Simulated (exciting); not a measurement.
## Core excitons at the Cu L₃ edge of Cu2O (Cuprite)

How far do the exchange and direct terms reshape the Cu L₃ edge of Cu2O (Cuprite)?

Calculated with exciting sodium; X-ray absorption, core-level Bethe-Salpeter equation, exchange and statically screened direct term, Tamm-Dancoff, all-electron LAPW+lo LDA.

The database entry behind the starting cell differs from later determinations by our own check (0.1 to 0.3 % short, probably kX units), so it need not match the best structure at ambient conditions.

## (1) The structure

Symmetry: Pn-3m, No. 224, cubic system. Conventional cell: a = 4.260 Å, b = 4.260 Å, c = 4.260 Å, α = 90.00°, β = 90.00°, γ = 90.00°. Nearest to Cu lie 2 O at 1.84 Å. O has 4 Cu at 1.84 Å nearest. Farther neighbours and most contacts between anions are not listed.

As a file:

```xyz
6
Lattice="4.2600 0.0000 0.0000 0.0000 4.2600 0.0000 0.0000 0.0000 4.2600" Properties=species:S:1:pos:R:3 pbc="T T T"
Cu    3.1950    1.0650    3.1950
Cu    3.1950    3.1950    1.0650
Cu    1.0650    3.1950    3.1950
Cu    1.0650    1.0650    1.0650
O     2.1300    2.1300    2.1300
O     0.0000    0.0000    0.0000
```

Differences between curves are given as r.m.s. difference over r.m.s. height.

## (2) Ground state

The species files are the program's own, with muffin-tin radii set in the input.

The input, input.xml:

```
<input>
  <title>Cu2O</title>
  <structure speciespath="." autormt="false" epslat="1.0e-5">
    <crystal>
      <basevect>8.0502332894 0.0000000000 0.0000000000</basevect>
      <basevect>0.0000000000 8.0502332894 0.0000000000</basevect>
      <basevect>0.0000000000 0.0000000000 8.0502332894</basevect>
    </crystal>
    <species speciesfile="Cu.xml" rmt="1.960">
      <atom coord="0.7500000000 0.2500000000 0.7500000000"/>
      <atom coord="0.7500000000 0.7500000000 0.2500000000"/>
      <atom coord="0.2500000000 0.7500000000 0.7500000000"/>
      <atom coord="0.2500000000 0.2500000000 0.2500000000"/>
    </species>
    <species speciesfile="O.xml" rmt="1.421">
      <atom coord="0.5000000000 0.5000000000 0.5000000000"/>
      <atom coord="0.0000000000 0.0000000000 0.0000000000"/>
    </species>
  </structure>
  <groundstate do="fromscratch" xctype="LDA_PW" ngridk="4 4 4" rgkmax="7" gmaxvr="14" nempty="8" swidth="0.001" maxscl="100" epsengy="1e-5"/>
</input>
```

Command:

```
$ OMP_NUM_THREADS=1 mpirun -n 4 exciting
```

What it wrote:

```text
EXCITING SODIUM started
********************************************************************************
* Ground-state run starting from atomic densities                              *
********************************************************************************
+ Starting initialization                                                      +
 Lattice vectors (cartesian) :
      8.0502332894      0.0000000000      0.0000000000
      0.0000000000      8.0502332894      0.0000000000
      0.0000000000      0.0000000000      8.0502332894
 Reciprocal lattice vectors (cartesian) :
      0.7804972951      0.0000000000      0.0000000000
      0.0000000000      0.7804972951      0.0000000000
      0.0000000000      0.0000000000      0.7804972951
 Unit cell volume                           :     521.7054795234
 Brillouin zone volume                      :       0.4754602418
 Species :    1 (Cu)
     parameters loaded from                 :    Cu.xml
     name                                   :    copper
     nuclear charge                         :     -29.00000000
     electronic charge                      :      29.00000000
     atomic mass                            :  115837.27170000
     muffin-tin radius                      :       1.96000000
     # of radial points in muffin-tin       :     350
     atomic positions (lattice) :
       1 :   0.25000000  0.75000000  0.25000000
       2 :   0.25000000  0.25000000  0.75000000
       3 :   0.75000000  0.25000000  0.25000000
       4 :   0.75000000  0.75000000  0.75000000
 Species :    2 (O)
     parameters loaded from                 :    O.xml
     name                                   :    oxygen
     nuclear charge                         :      -8.00000000
     electronic charge                      :       8.00000000
     atomic mass                            :   29165.12203000
     muffin-tin radius                      :       1.42100000
     # of radial points in muffin-tin       :     250
     atomic positions (lattice) :
       1 :   0.00000000  0.00000000  0.00000000
       2 :   0.50000000  0.50000000  0.50000000
 Total number of atoms per unit cell        :       6
 Spin treatment                             :    spin-unpolarised
 Number of Bravais lattice symmetries       :      48
 Number of crystal symmetries               :      48
 k-point grid                               :       4    4    4
 Total number of k-points                   :      10
 k-point set is reduced with crystal symmetries
 R^MT_min * |G+k|_max (rgkmax)              :       7.00000000
 Species with R^MT_min                      :       2 (O)
 Maximum |G+k| for APW functions            :       4.92610837
 Maximum |G| for potential and density      :      14.00000000
 G-vector grid sizes                        :      36    36    36
 Total number of G-vectors                  :   24111
 Maximum angular momentum used for
     APW functions                          :       8
     computing H and O matrix elements      :       8
     potential and density                  :       8
     inner part of muffin-tin               :       2
 Total nuclear charge                       :    -132.00000000
 Total electronic charge                    :     132.00000000
 Total core charge                          :      52.00000000
 Total valence charge                       :      80.00000000
 Number of empty states                     :       8
 Total number of valence states             :      49
 Maximum Hamiltonian size                   :    1130
 Maximum number of plane-waves              :    1074
 Total number of local-orbitals             :      56
 Exchange-correlation type                  :       3
     Perdew-Wang, Phys. Rev. B 45, 13244 (1992)
 Smearing scheme                            :    Gaussian
 Smearing width                             :       0.00100000
 Using multisecant Broyden potential mixing
+ Ending initialization                                                        +
********************************************************************************
* Groundstate module started                                                   *
********************************************************************************
 Output level for this task is set to normal
+ Self-consistent loop started                                                 +
 Density and potential initialised from atomic data
+ SCF iteration number :    1                                                  +
 Total energy                               :     -6704.51801110
 _______________________________________________________________
 Fermi energy                               :         0.24198225
 Kinetic energy                             :      6895.84345626
 Coulomb energy                             :    -13326.40608236
 Exchange energy                            :      -262.62628701
 Correlation energy                         :       -11.32909799
 DOS at Fermi energy (states/Ha/cell)       :         0.00000577
 Electron charges :
     core                                   :        52.00000000
     core leakage                           :         0.00809190
     valence                                :        80.00000000
     interstitial                           :        10.54999671
     charge in muffin-tin spheres :
                  atom     1    Cu          :        26.76100927
                  atom     2    Cu          :        26.76100927
                  atom     3    Cu          :        26.76100927
                  atom     4    Cu          :        26.76100927
                  atom     5     O          :         7.20298310
                  atom     6     O          :         7.20298310
     total charge in muffin-tins            :       121.45000329
     total charge                           :       132.00000000
 Estimated fundamental gap                  :         0.00813455
        valence-band maximum at    1      0.0000  0.0000  0.0000
     conduction-band minimum at    1      0.0000  0.0000  0.0000
[... further iterations ...]
| Convergence targets achieved. Performing final SCF iteration                 +
 Total energy                               :     -6759.50583040
 _______________________________________________________________
 Fermi energy                               :         0.19448636
 Kinetic energy                             :      6868.67153513
 Coulomb energy                             :    -13351.99757690
 Exchange energy                            :      -264.79408430
 Correlation energy                         :       -11.38570432
 DOS at Fermi energy (states/Ha/cell)       :         0.00000000
 Electron charges :
     core                                   :        52.00000000
     core leakage                           :         0.00759802
     valence                                :        80.00000000
     interstitial                           :         9.73818893
     charge in muffin-tin spheres :
                  atom     1    Cu          :        27.28339627
                  atom     2    Cu          :        27.28339627
                  atom     3    Cu          :        27.28339627
                  atom     4    Cu          :        27.28339627
                  atom     5     O          :         6.56411300
                  atom     6     O          :         6.56411300
     total charge in muffin-tins            :       122.26181107
     total charge                           :       132.00000000
 Estimated fundamental gap                  :         0.01979334
        valence-band maximum at    1      0.0000  0.0000  0.0000
     conduction-band minimum at    1      0.0000  0.0000  0.0000
+ Self-consistent loop stopped                                                 +
 STATE.OUT is written
********************************************************************************
* Groundstate module stopped                                                   *
********************************************************************************
 Total time spent (seconds)                 :       103.52
| EXCITING SODIUM stopped                                                      =
```

The job ended after 1.8 min (4 MPI ranks of Arm Neoverse V2, shared host).

The mesh shows a gap of 0.54 eV. Core levels (Dirac, from the valence top):

| atom | level | energy (eV) |
| --- | --- | --- |
| Cu | 2s1/2 | -1057.5 |
| Cu | 2p1/2 | -927.2 |
| Cu | 2p3/2 | -906.8 |
| Cu | 3s1/2 | -111.2 |
| O | 1s1/2 | -503.5 |

## (3) A richer basis for the empty states

Each species file gets more local orbitals, built from u and its energy derivative at 0.15 Ha and u at 0.9 Ha.

input.xml is that of step 2.

The input, SPECIES.xml, added lines:

```
<lo l="L">  <!-- L = 0, 1, 2 -->
  <wf matchingOrder="0" trialEnergy="0.1500" searchE="false"/>
  <wf matchingOrder="1" trialEnergy="0.1500" searchE="false"/>
  <wf matchingOrder="0" trialEnergy="0.9000" searchE="false"/>
</lo>
```

Command:

```
$ OMP_NUM_THREADS=1 mpirun -n 4 exciting
```

What it wrote:

```text
EXCITING SODIUM started
********************************************************************************
* Ground-state run starting from atomic densities                              *
********************************************************************************
+ Starting initialization                                                      +
[... lattice and species ...]
 Spin treatment                             :    spin-unpolarised
 Number of Bravais lattice symmetries       :      48
[...]
valence-band maximum at    1      0.0000  0.0000  0.0000
     conduction-band minimum at    1      0.0000  0.0000  0.0000
+ Self-consistent loop stopped                                                 +
 STATE.OUT is written
********************************************************************************
* Groundstate module stopped                                                   *
********************************************************************************
 Total time spent (seconds)                 :       113.02
| EXCITING SODIUM stopped                                                      =
[key lines of the parts left out:]
Total energy                               :     -6759.50911196
Fermi energy                               :         0.19528312
```

The job ended after 1.9 min (4 MPI ranks).

Against the first ground state the total energy moves by -15 meV an atom and the gap by 0.00 eV.

(Part 1 of 3 ends here.)

[Banner, clock and machine lines of the logs are left out without a mark of their own.]

[Logs are printed without paths, hosts, clocks, repeated set-up lines and the standing remarks that a program may print on its own settings, such as how far it seeks lower states.]

[Hosts, paths, dates, database ids (printed as entryN), source tags and the programs' standing remarks are cut or masked in the printed files.]
